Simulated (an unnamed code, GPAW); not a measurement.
# Cost against accuracy in the optics of BiAs (model structure), part 2 of 2

Settings are changed, step by step, from a base run on BiAs (model structure). The structure is a model built here, which may or may not match a known phase. The cell is first relaxed with the unnamed code.

GPAW 26.7.0; DFT, PBE, plane-wave PAW (GPAW data sets), scalar-relativistic, RPA, optical limit.

So far. Step 6 (Local-field cutoff, 100 eV): The Im polarisability per area (base run) has a distinct peak at 13.9 eV.  Step 7 (Broadening, 0.02 eV): The static polarisability goes from 5.63 to 5.68 Å.

## (8) A changed input

In this try the input is made faulty on purpose, to show what that does.

File df.py:

```python
from gpaw.response.df import DielectricFunction

df = DielectricFunction('full.gpw', frequencies={'type': 'nonlinear', 'domega0': 0.03, 'omega2': 8},
                        ecut=50,
                        eta=0.2,
                        nbands=45,
                        txt='df.txt')
for direction in ['z']:
    df.get_dielectric_function(xc='RPA', direction=direction, filename=f'df_{direction}.csv')
```

Launch:

```console
$ OMP_NUM_THREADS=1 python df.py
```

Numbers of over 12 decimals in the logs are rounded to 6 here.

Output:

```text
Using integrator: PointIntegrator
NonLinearFrequencyDescriptor(from 0.000 to 41.107 eV, 439 points)
Nonperiodic BCs:  [False False  True]
Using integrator: PointIntegrator
NonLinearFrequencyDescriptor(from 0.000 to 41.107 eV, 439 points)
Nonperiodic BCs:  [False False  True]

Calculating chi0 body with:
    Ground state adapter containing:
    Number of spins: 1
    Number of kpoints: 324
    Number of irreducible kpoints: 37
    Number of completely occupied states: 10
    Number of partially occupied states: 10

    Linear response parametrization:
    q_c: [0.0, 0.0, 0.0]
    Number of frequency points: 439
    Planewave cutoff: 50.0
    Number of bands: 45
    Number of planewaves: 189
    Broadening (eta): 0.2

Integrating chi0 body.

Symmetries of q_c:
    Direct symmetries (Uq -> q): 6
    Indirect symmetries (TUq -> q): 6
In total 12 allowed symmetries.

37 groups of equivalent kpoints. 88.580247% reduction.

Integral kind: spectral function

Calculating chi0 optical extensions with:
    Ground state adapter containing:
    Number of spins: 1
    Number of kpoints: 324
    Number of irreducible kpoints: 37
    Number of completely occupied states: 10
    Number of partially occupied states: 10

    Linear response parametrization:
    Number of frequency points: 439
    Planewave cutoff: 50.0
    Number of bands: 45
    Number of planewaves: 189
    Broadening (eta): 0.2
Integrating chi0 head and wings.

Symmetries of q_c:
    Direct symmetries (Uq -> q): 6
    Indirect symmetries (TUq -> q): 6
In total 12 allowed symmetries.

37 groups of equivalent kpoints. 88.580247% reduction.

Integral kind: spectral function wings
```

The run finished. A setting was moved off its sound value on purpose, so it serves as a test and not as the result.

The fault put into the input: no Coulomb truncation for a sheet.

The cure is to go back to the base run's input.

## (9) Scissors of 0.5 eV

A scissors shift moves all empty bands up rigidly, as a cheap stand-in for the quasiparticle correction.

File df.py:

```python
from gpaw.response.df import DielectricFunction

df = DielectricFunction('full.gpw', frequencies={'type': 'nonlinear', 'domega0': 0.03, 'omega2': 8},
                        ecut=50,
                        eta=0.2,
                        nbands=45,
                        truncation='2D',
                        eshift=0.5,
                        txt='df.txt')
for direction in ['x']:
    df.get_polarizability(xc='RPA', direction=direction, filename=f'df_{direction}.csv')
```

Launch:

```console
$ OMP_NUM_THREADS=1 python df.py
```

Output:

```text
Using integrator: PointIntegrator
NonLinearFrequencyDescriptor(from 0.000 to 41.107 eV, 439 points)
Nonperiodic BCs:  [False False  True]
Using integrator: PointIntegrator
NonLinearFrequencyDescriptor(from 0.000 to 41.107 eV, 439 points)
Nonperiodic BCs:  [False False  True]

Calculating chi0 body with:
    Ground state adapter containing:
    Number of spins: 1
    Number of kpoints: 324
    Number of irreducible kpoints: 37
    Number of completely occupied states: 10
    Number of partially occupied states: 10

    Linear response parametrization:
    q_c: [0.0, 0.0, 0.0]
[...]
Calculating chi0 optical extensions with:
    Ground state adapter containing:
    Number of spins: 1
    Number of kpoints: 324
    Number of irreducible kpoints: 37
    Number of completely occupied states: 10
    Number of partially occupied states: 10

    Linear response parametrization:
    Number of frequency points: 439
    Planewave cutoff: 50.0
    Number of bands: 45
    Number of planewaves: 189
    Broadening (eta): 0.2
Integrating chi0 head and wings.

Symmetries of q_c:
    Direct symmetries (Uq -> q): 6
    Indirect symmetries (TUq -> q): 6
In total 12 allowed symmetries.

37 groups of equivalent kpoints. 88.580247% reduction.

Integral kind: spectral function wings
```

This step gave:

```
static polarisability along x : 4.757 Å
strongest absorbance peak     : 3.984 eV
peak absorbance               : 13.91 %
```

The runs together. Absorbance of the free sheet against photon energy; read off at these points:

| photon energy (eV) | base run (%) | scissors of 0.5 eV (%) |
| --- | --- | --- |
| 0.00 | 0 | 0 |
| 0.50 | 0.0938 | 0.0391 |
| 1.00 | 1.07 | 0.231 |
| 1.50 | 2.75 | 1.64 |
| 2.00 | 5.83 | 3.68 |
| 2.50 | 10.4 | 7.23 |
| 2.62 | 11.0 | 9.38 |
| 3.00 | 9.99 | 12.3 |
| 3.50 | 12.3 | 11.5 |
| 4.00 | 10.3 | 13.9 |
| 4.50 | 10.8 | 11.5 |
| 5.00 | 9.34 | 12.0 |
| 5.50 | 8.06 | 10.3 |
| 6.00 | 5.11 | 8.87 |
| 6.50 | 4.31 | 5.62 |
| 7.00 | 3.91 | 4.72 |
| 7.50 | 3.92 | 4.24 |
| 8.00 | 3.86 | 4.23 |
| 8.50 | 2.91 | 4.13 |
| 9.00 | 2.72 | 3.12 |
| 9.50 | 3.10 | 2.91 |
| 10.00 | 3.03 | 3.29 |
| 10.50 | 2.45 | 3.21 |
| 11.00 | 2.29 | 2.60 |
| 11.50 | 2.05 | 2.42 |
| 12.00 | 2.13 | 2.17 |
| 12.50 | 1.80 | 2.25 |
| 13.00 | 1.79 | 1.90 |
| 13.50 | 1.64 | 1.89 |
| 14.00 | 1.68 | 1.73 |
| 14.50 | 1.63 | 1.77 |
| 15.00 | 1.84 | 1.71 |
| 15.50 | 1.78 | 1.94 |
| 16.00 | 2.24 | 1.87 |
| 16.13 | 2.63 | 1.81 |
| 16.50 | 2.14 | 2.35 |

The static polarisability goes from 5.63 to 4.76 Å.

## (10) The ladder

Missteps, static runs and runs along another axis are left out of this table.

The series side by side:

```csv
no.,run,static polarisability along x (Å)
1,"dielectric function, RPA",5.632
2,"broadening, 0.02 eV",5.679
3,scissors of 0.5 eV,4.757
```

## (11) What came out

* static polarisability along x: 5.63 Å

In words: The static polarisability, missteps apart, moves most in “scissors of 0.5 eV” (-16 %). It changes by under 1 % in “broadening, 0.02 eV”. On the mesh the gap is 1.09 eV and the least direct gap 1.09 eV. Across the runs of step 10 the static polarisability along x runs from 4.76 Å (scissors of 0.5 eV) to 5.68 Å (broadening, 0.02 eV). Excitons and phonon-assisted transitions are missing; PBE gaps are as a rule too small, which pulls the onset down and the polarisability up, while the missing spin-orbit coupling works the other way with such heavy atoms. Spin-orbit coupling is left out although heavy atoms are present. The curves end at 17 eV, about where the summed bands run out. GPAW gives the polarisability directly, with the Coulomb interaction cut off across the sheet. In the base run the sum runs over mesh points 0.10 Å⁻¹ apart with no interpolation, so peaks are partly noise of the mesh; over so small a direct gap single mesh points weigh heavily, so ε∞, n and their changes from run to run can be far off.

[Machine, clock and banner lines and Python warnings are left out of the logs.]

[Logs are printed without paths, hosts, clocks, repeated set-up lines and the standing remarks that a program may print on its own settings, such as how far it seeks lower states.]

[Hosts, paths, dates, database ids (printed as entryN), source tags and the programs' standing remarks are cut or masked in the printed files.]
